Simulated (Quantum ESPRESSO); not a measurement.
# Collinear magnetic orders of Ce3In with Quantum ESPRESSO

Wanted: the moments of Ce3In and the energy of each order that was tried.

Method: PBE with U = 6 eV on Ce f (atomic projectors); plane waves with SSSP 1.3 efficiency PBE potentials, no spin-orbit coupling, in Quantum ESPRESSO 7.5.

## (1) The starting structure

The structure is cubic, space group Pm-3m (No. 221). The conventional cell has a = 4.900 Å, b = 4.900 Å, c = 4.900 Å, α = 90.00°, β = 90.00°, γ = 90.00°. Ce has 8 Ce at 3.47 Å and 4 In at 3.47 Å nearest. In has 12 Ce at 3.47 Å nearest. Farther neighbours are not listed.

The cell comes from Materials Project 2023-11-01, a database of computed structures, and need not be the stable phase.

## (2) Start 1: ferro +++

The signs are those of the starting moments on the seeded atoms, the atoms that are given a moment.

pw.in reads:

```
&CONTROL
  calculation = 'scf'
  prefix = 'pwscf'
  outdir = './tmp'
  pseudo_dir = './pseudo'
  disk_io = 'nowf'
/
&SYSTEM
  ibrav = 0
  nat = 4
  ntyp = 2
  ecutwfc = 50
  ecutrho = 400
  nbnd = 35
  occupations = 'smearing'
  smearing = 'fd'
  degauss = 0.00999582
  nspin = 2
  starting_magnetization(1) = 0.0833
  starting_magnetization(2) = 0
/
&ELECTRONS
  conv_thr = 4d-07
  electron_maxstep = 150
  mixing_beta = 0.3
/
ATOMIC_SPECIES
Ce    140.1160 Ce.paw.z_12.atompaw.wentzcovitch.v1.2.upf
In    114.8180 In.pbe-dn-rrkjus_psl.0.2.2.UPF
CELL_PARAMETERS angstrom
   4.9003614067    0.0000000000    0.0000000000
   0.0000000000    4.9003614067    0.0000000000
   0.0000000000    0.0000000000    4.9003614067
ATOMIC_POSITIONS crystal
Ce      0.5000000000    0.5000000000    0.0000000000
Ce      0.5000000000    0.0000000000    0.5000000000
Ce      0.0000000000    0.5000000000    0.5000000000
In      0.0000000000    0.0000000000    0.0000000000
K_POINTS automatic
4 4 4 0 0 0
HUBBARD {atomic}
U Ce-4f 6.0000
```

The run is started by

```sh
> OMP_NUM_THREADS=1 mpirun -n 2 pw.x -nk 2 -in pw.in > pw.out
```

What it wrote:

```text
Program PWSCF v.7.5 starts

     file Ce.paw.z_12.atompaw.wentzcovitch.v1.2.upf: wavefunction(s)  6S 0P 5D 0D 4F 0F renormalized
     file In.pbe-dn-rrkjus_psl.0.2.2.UPF: wavefunction(s)  5S renormalized
     Message from routine setup:
     using ibrav=0 with symmetry is DISCOURAGED, use correct ibrav instead

     K-points division:     npool     =       2
     Subspace diagonalization in iterative solution of the eigenvalue problem:

     G-vector sticks info
     --------------------
     sticks:   dense  smooth     PW     G-vecs:    dense   smooth      PW
     Sum        2733    1361    401               107207    37993    6031

     Using Slab Decomposition

     bravais-lattice index     =            0
     lattice parameter (alat)  =       9.2603  a.u.
     unit-cell volume          =     794.1105 (a.u.)^3
     number of atoms/cell      =            4
     number of atomic types    =            2
     number of electrons       =        49.00
     number of Kohn-Sham states=           35
     kinetic-energy cutoff     =      50.0000  Ry
     charge density cutoff     =     400.0000  Ry
     scf convergence threshold =      4.0E-07
     mixing beta               =       0.3000
     number of iterations used =            8  plain     mixing
     Exchange-correlation= PBE
                           (   1   4   3   4   0   0   0)
     Hubbard projectors: atomic
     Hubbard parameters of DFT+U (Dudarev formulation) in eV:
     U(Ce-4f) =  6.0000

     Internal variables: lda_plus_u =T, lda_plus_u_kind = 0

     Internal variables: orbital_resolved =F, hub_pot_fix =F, apply_U = F

     celldm(1)=   9.260341  celldm(2)=   0.000000  celldm(3)=   0.000000
     celldm(4)=   0.000000  celldm(5)=   0.000000  celldm(6)=   0.000000

     crystal axes: (cart. coord. in units of alat)
               a(1) = (   1.000000   0.000000   0.000000 )
               a(2) = (   0.000000   1.000000   0.000000 )
               a(3) = (   0.000000   0.000000   1.000000 )

     reciprocal axes: (cart. coord. in units 2 pi/alat)
               b(1) = (  1.000000  0.000000  0.000000 )
               b(2) = (  0.000000  1.000000  0.000000 )
               b(3) = (  0.000000  0.000000  1.000000 )

     PseudoPot. # 1 for Ce read from file:
     Ce.paw.z_12.atompaw.wentzcovitch.v1.2.upf
     Pseudo is Projector augmented-wave + core cor, Zval = 12.0
     Generated using ATOMPAW code
     Shape of augmentation charge: BESSEL
     Using radial grid of 1102 points,  8 beta functions with:
                l(1) =   0
                l(2) =   0
                l(3) =   1
                l(4) =   1
                l(5) =   2
                l(6) =   2
                l(7) =   3
                l(8) =   3
     Q(r) pseudized with 0 coefficients

     PseudoPot. # 2 for In read from file:
     In.pbe-dn-rrkjus_psl.0.2.2.UPF
     Pseudo is Ultrasoft + core correction, Zval = 13.0
     Generated using "atomic" code by A. Dal Corso  v.5.0.99 svn rev. 10869
     Using radial grid of 1241 points,  6 beta functions with:
                l(1) =   0
                l(2) =   0
                l(3) =   1
                l(4) =   1
                l(5) =   2
                l(6) =   2
     Q(r) pseudized with 0 coefficients

     atomic species   valence    mass     pseudopotential
     Ce               12.00   140.11600     Ce( 1.00)
     In               13.00   114.81800     In( 1.00)

     Starting magnetic structure
     atomic species   magnetization
     Ce              0.083
     In              0.000

     48 Sym. Ops., with inversion, found

   Cartesian axes

     site n.     atom                  positions (alat units)
         1        Ce     tau(   1) = (   0.5000000   0.5000000   0.0000000  )
         2        Ce     tau(   2) = (   0.5000000   0.0000000   0.5000000  )
         3        Ce     tau(   3) = (   0.0000000   0.5000000   0.5000000  )
         4        In     tau(   4) = (   0.0000000   0.0000000   0.0000000  )

     number of k points=    10  Fermi-Dirac smearing, width (Ry)=  0.0100
                       cart. coord. in units 2pi/alat
        k(    1) = (   0.0000000   0.0000000   0.0000000), wk =   0.0156250
        k(    2) = (   0.0000000   0.0000000   0.2500000), wk =   0.0937500
        k(    3) = (   0.0000000   0.0000000  -0.5000000), wk =   0.0468750
        k(    4) = (   0.0000000   0.2500000   0.2500000), wk =   0.1875000
        k(    5) = (   0.0000000   0.2500000  -0.5000000), wk =   0.1875000
        [... 5 further k-points ...]

     Dense  grid:   107207 G-vectors     FFT dimensions: (  60,  60,  60)

     Smooth grid:    37993 G-vectors     FFT dimensions: (  45,  45,  45)

     Generating pointlists ...
     new r_m :   0.2917 (alat units)  2.7011 (a.u.) for type    1
     new r_m :   0.2917 (alat units)  2.7011 (a.u.) for type    2

     Initial potential from superposition of free atoms

     starting charge      48.9753, renormalised to      49.0000

     STARTING HUBBARD OCCUPATIONS:

     =================== HUBBARD OCCUPATIONS ===================
     ------------------------ ATOM    1 ------------------------
     Tr[ns(  1)] (up, down, total) =   1.00000  0.00000  1.00000
     Atomic magnetic moment for atom   1 =   1.00000
     [... lines left out ...]
     ------------------------ ATOM    2 ------------------------
     Tr[ns(  2)] (up, down, total) =   1.00000  0.00000  1.00000
     Atomic magnetic moment for atom   2 =   1.00000
     [... lines left out ...]
     ------------------------ ATOM    3 ------------------------
     Tr[ns(  3)] (up, down, total) =   1.00000  0.00000  1.00000
     Atomic magnetic moment for atom   3 =   1.00000
     [... lines left out ...]
     Number of occupied Hubbard levels =    3.0000

     Atomic wfc used for Hubbard projectors are NOT orthogonalized

     Starting wfcs are  105 randomized atomic wfcs
     Checking if some PAW data can be deallocated...

     Self-consistent Calculation

     iteration #  1     ecut=    50.00 Ry     beta= 0.30
     Davidson diagonalization with overlap
     ethr =  1.00E-02,  avg # of iterations =  1.4

     =================== HUBBARD OCCUPATIONS ===================
     ------------------------ ATOM    1 ------------------------
     Tr[ns(  1)] (up, down, total) =   1.08551  0.06992  1.15544
     Atomic magnetic moment for atom   1 =   1.01559
     [... lines left out ...]
     ------------------------ ATOM    2 ------------------------
     Tr[ns(  2)] (up, down, total) =   1.08551  0.06992  1.15544
     Atomic magnetic moment for atom   2 =   1.01559
     [... lines left out ...]
     ------------------------ ATOM    3 ------------------------
     Tr[ns(  3)] (up, down, total) =   1.08551  0.06992  1.15544
     Atomic magnetic moment for atom   3 =   1.01559
     [... lines left out ...]
     Number of occupied Hubbard levels =    3.4663

     Threshold (ethr) on eigenvalues was too large:
     Diagonalizing with lowered threshold

     Davidson diagonalization with overlap
     ethr =  3.20E-04,  avg # of iterations =  4.2

     total energy              =   -1587.53270727 Ry
     estimated scf accuracy    <       0.15833548 Ry

     total magnetization       =     4.16 Bohr mag/cell
     absolute magnetization    =     4.17 Bohr mag/cell

     iteration #  2     ecut=    50.00 Ry     beta= 0.30
     Davidson diagonalization with overlap
     ethr =  3.23E-04,  avg # of iterations =  8.0

     total energy              =   -1589.99177724 Ry
     estimated scf accuracy    <       0.09929680 Ry

     total magnetization       =     3.94 Bohr mag/cell
     absolute magnetization    =     3.99 Bohr mag/cell

     iteration #  3     ecut=    50.00 Ry     beta= 0.30
     Davidson diagonalization with overlap
     ethr =  2.03E-04,  avg # of iterations =  4.5

     negative rho (up, down):  0.000E+00 1.468E-03

     total energy              =   -1591.36790768 Ry
     estimated scf accuracy    <       0.06474847 Ry

     total magnetization       =     3.86 Bohr mag/cell
     absolute magnetization    =     3.90 Bohr mag/cell

     [... further iterations left out ...]

     iteration # 12     ecut=    50.00 Ry     beta= 0.30
     Davidson diagonalization with overlap
     ethr =  3.61E-08,  avg # of iterations =  6.7

     negative rho (up, down):  0.000E+00 1.096E-02

     total energy              =   -1590.86076229 Ry
     estimated scf accuracy    <       0.00017853 Ry

     total magnetization       =     3.90 Bohr mag/cell
     absolute magnetization    =     4.00 Bohr mag/cell

     iteration # 13     ecut=    50.00 Ry     beta= 0.30
     Davidson diagonalization with overlap
     c_bands:  2 eigenvalues not converged
     ethr =  3.61E-08,  avg # of iterations =  2.9

     negative rho (up, down):  0.000E+00 1.118E-02

     total energy              =   -1590.86069079 Ry
     estimated scf accuracy    <       0.00013906 Ry

     total magnetization       =     3.91 Bohr mag/cell
     absolute magnetization    =     4.01 Bohr mag/cell

     iteration # 14     ecut=    50.00 Ry     beta= 0.30
     Davidson diagonalization with overlap
     ethr =  3.61E-08,  avg # of iterations =  4.8

     negative rho (up, down):  0.000E+00 1.122E-02

     total energy              =   -1590.86071478 Ry
     estimated scf accuracy    <       0.00000377 Ry

     total magnetization       =     3.92 Bohr mag/cell
     absolute magnetization    =     4.01 Bohr mag/cell

     iteration # 15     ecut=    50.00 Ry     beta= 0.30
     Davidson diagonalization with overlap
     ethr =  7.69E-09,  avg # of iterations =  4.7

     negative rho (up, down):  0.000E+00 1.123E-02

     Magnetic moment per site  (integrated on atomic sphere of radius R)
     atom   1 (R=0.292)  charge= 10.2040  magn=  1.1825
     atom   2 (R=0.292)  charge= 10.2040  magn=  1.1825
     atom   3 (R=0.292)  charge= 10.2040  magn=  1.1825
     atom   4 (R=0.292)  charge= 12.3260  magn= -0.0100

     End of self-consistent calculation

     =================== HUBBARD OCCUPATIONS ===================
     ------------------------ ATOM    1 ------------------------
     Tr[ns(  1)] (up, down, total) =   1.03172  0.02959  1.06131
     Atomic magnetic moment for atom   1 =   1.00213
     [... lines left out ...]
     ------------------------ ATOM    2 ------------------------
     Tr[ns(  2)] (up, down, total) =   1.03172  0.02959  1.06131
     Atomic magnetic moment for atom   2 =   1.00213
     [... lines left out ...]
     ------------------------ ATOM    3 ------------------------
     Tr[ns(  3)] (up, down, total) =   1.03172  0.02959  1.06131
     Atomic magnetic moment for atom   3 =   1.00213
     [... lines left out ...]
     Number of occupied Hubbard levels =    3.1839

     [... lines left out ...]
     the Fermi energy is    12.9967 ev

!    total energy              =   -1590.86071857 Ry
     estimated scf accuracy    <       0.00000037 Ry
     smearing contrib. (-TS)   =      -0.01923478 Ry
     internal energy E=F+TS    =   -1590.84148380 Ry

     The total energy is F=E-TS. E is the sum of the following terms:
     one-electron contribution =     -53.76294959 Ry
     hartree contribution      =      64.07890183 Ry
     xc contribution           =     -89.21841955 Ry
     ewald contribution        =    -297.37075025 Ry
     Hubbard energy            =       0.04658852 Ry
     one-center paw contrib.   =   -1214.61485476 Ry

     total magnetization       =     3.92 Bohr mag/cell
     absolute magnetization    =     4.01 Bohr mag/cell

     convergence has been achieved in  15 iterations

=------------------------------------------------------------------------------=
   JOB DONE.
=------------------------------------------------------------------------------=
```

It took 2.4 min on 2 MPI ranks of Arm Neoverse V2, shared host; peak memory 1.2 GiB.

Spin moment in the atom's sphere by atom:

```
atom  spin moment in the atom's sphere (μB)
 Ce1                                   1.18
 Ce2                                   1.18
 Ce3                                   1.18
 In4                                  -0.01
```

This step gave:

```
smearing term TS       : 0.2617 eV
magnetization          : 3.92 μB
absolute magnetization : 4.013 μB
final state            : ferromagnetic
```

Spin density in the ac plane at fractional y = 0.000, with atoms of Ce and In within 0.2 Å of it.

Values in e/Å³, 14 rows by 14 columns, each cell a mean:
```
0.0 0.0 0.0 0.0 0.0 0.0 0.0 0.0 0.0 0.0 0.0 0.0 0.0 0.0
0.0 0.0 0.0 0.0 0.0 0.0 0.0 0.0 0.0 0.0 0.0 0.0 0.0 0.0
0.0 0.0 0.0 0.0 0.0 0.0 0.0 0.0 0.0 0.0 0.0 0.0 0.0 0.0
0.0 0.0 0.0 0.0 0.0 0.0 0.0 0.0 0.0 0.0 0.0 0.0 0.0 0.0
0.0 0.0 0.0 0.0 0.0 0.0 0.0 0.0 0.0 0.0 0.0 0.0 0.0 0.0
0.0 0.0 0.0 0.0 0.0 0.0 0.3 0.5 0.1 0.0 0.0 0.0 0.0 0.0
0.0 0.0 0.0 0.0 0.0 0.2 1.0 1.3 0.5 0.0 0.0 0.0 0.0 0.0
0.0 0.0 0.0 0.0 0.0 0.1 0.7 1.0 0.3 0.0 0.0 0.0 0.0 0.0
0.0 0.0 0.0 0.0 0.0 0.0 0.1 0.2 0.0 0.0 0.0 0.0 0.0 0.0
0.0 0.0 0.0 0.0 0.0 0.0 0.0 0.0 0.0 0.0 0.0 0.0 0.0 0.0
0.0 0.0 0.0 0.0 0.0 0.0 0.0 0.0 0.0 0.0 0.0 0.0 0.0 0.0
0.0 0.0 0.0 0.0 0.0 0.0 0.0 0.0 0.0 0.0 0.0 0.0 0.0 0.0
0.0 0.0 0.0 0.0 0.0 0.0 0.0 0.0 0.0 0.0 0.0 0.0 0.0 0.0
0.0 0.0 0.0 0.0 0.0 0.0 0.0 0.0 0.0 0.0 0.0 0.0 0.0 0.0
```
Columns run along a (4.9 Å), rows up along c (4.9 Å). Atoms in or near the plane, at fractional coordinates: Ce at (0.50, 0.50), In at (0.00, 0.00).

Valence density in the ac plane at fractional y = 0.000, with atoms of Ce and In within 0.2 Å of it. It is the smooth field of the valence electrons, not physical close to the nuclei.

Ten steps, logarithmic in the rise over the least value, from '_' (0 e/Å³) to '@' (14 e/Å³), each cell a mean:
```
@@##==::____________..--**%%
**++--..____________..::==**
--::..________________..::--
....____....::::::..____....
________::--==++==--..______
______..--++++++++==::______
______..==++++==++++::______
______..--++++++++==::______
______..::==++++++--..______
________..::--==--::..______
::....____........______..::
==--::..______________..--==
%%**--..____________..::++##
@@%%==::____________..--**@@
```
Columns run along a (4.9 Å), rows up along c (4.9 Å). Atoms in or near the plane, at fractional coordinates: Ce at (0.50, 0.50), In at (0.00, 0.00).

## (3) Start 2: antiferro q=(0,1/2,1/2) +−+−+−

This order needs a doubled cell of 8 atoms. The wavevector q is in fractions of the reciprocal vectors of the crystal's primitive cell, as the cells of these inputs are built from it; moments change sign between cells as cos(2π q·R).

pw.in reads:

```
&CONTROL
  calculation = 'scf'
  prefix = 'pwscf'
  outdir = './tmp'
  pseudo_dir = './pseudo'
  disk_io = 'nowf'
/
&SYSTEM
  ibrav = 0
  nat = 8
  ntyp = 3
  ecutwfc = 50
  ecutrho = 400
  nbnd = 62
  occupations = 'smearing'
  smearing = 'fd'
  degauss = 0.00999582
  nspin = 2
  starting_magnetization(1) = 0.0833
  starting_magnetization(2) = -0.0833
  starting_magnetization(3) = 0
/
&ELECTRONS
  conv_thr = 8d-07
  electron_maxstep = 150
  mixing_beta = 0.3
/
ATOMIC_SPECIES
Ce1   140.1160 Ce.paw.z_12.atompaw.wentzcovitch.v1.2.upf
Ce2   140.1160 Ce.paw.z_12.atompaw.wentzcovitch.v1.2.upf
In    114.8180 In.pbe-dn-rrkjus_psl.0.2.2.UPF
CELL_PARAMETERS angstrom
   4.9003614067    0.0000000000    0.0000000000
   0.0000000000    9.8007228134    0.0000000000
   0.0000000000    4.9003614067    4.9003614067
ATOMIC_POSITIONS crystal
Ce1     0.5000000000    0.2500000000    0.0000000000
Ce2     0.5000000000    0.7500000000    0.0000000000
Ce1     0.5000000000    0.7500000000    0.5000000000
Ce2     0.5000000000    0.2500000000    0.5000000000
Ce1     0.0000000000    0.0000000000    0.5000000000
Ce2     0.0000000000    0.5000000000    0.5000000000
In      0.0000000000    0.0000000000    0.0000000000
In      0.0000000000    0.5000000000    0.0000000000
K_POINTS automatic
4 2 4 0 0 0
HUBBARD {atomic}
U Ce1-4f 6.0000
U Ce2-4f 6.0000
```

What it wrote:

```text
     [... lines left out ...]
Program PWSCF v.7.5 starts
     [... lines left out ...]
     number of atoms/cell      =            8
     [... lines left out ...]
     number of electrons       =        98.00
     number of Kohn-Sham states=           62
     kinetic-energy cutoff     =      50.0000  Ry
     charge density cutoff     =     400.0000  Ry
     scf convergence threshold =      8.0E-07
     [... lines left out ...]
      4 Sym. Ops. (no inversion) found
     [... lines left out ...]
     number of k points=    15  Fermi-Dirac smearing, width (Ry)=  0.0100
     [... lines left out ...]
     iteration # 21     ecut=    50.00 Ry     beta= 0.30
     [... lines left out ...]
[key lines of the parts left out:]
total energy              =   -3181.49623314 Ry
total magnetization       =     0.38 Bohr mag/cell
```

It took 13 min on 2 MPI ranks; peak memory 2.8 GiB.

Residual by cycle:

cycle, log10 residual and a bar from the least value:
```
        1        2.1 ##############################
        3        1.9 ##########################
        4        1.6 ########################
        6        1.0 ###############
        8        1.4 ####################
       10        1.1 #################
       11        1.0 ###############
       13        0.3 ######
       15        0.4 ########
       17        0.2 #####
       18       -0.2 
       20       -0.2
```

The run was cut off at its time limit.

After 20 cycles the residual stands at 0.63.

[end of part 1 of 2]

[Logs and program files are shortened in this print: banners, set-up blocks, solver, clock and traceback lines can be left out without a mark of their own.]

[Logs are printed without paths, hosts, clocks, repeated set-up lines and the standing remarks that a program may print on its own settings, such as how far it seeks lower states.]

[Hosts, paths, dates, database ids (printed as entryN), source tags and the programs' standing remarks are cut or masked in the printed files.]

[Where a cell is said to come from a database of computed structures, the database is the Materials Project.]
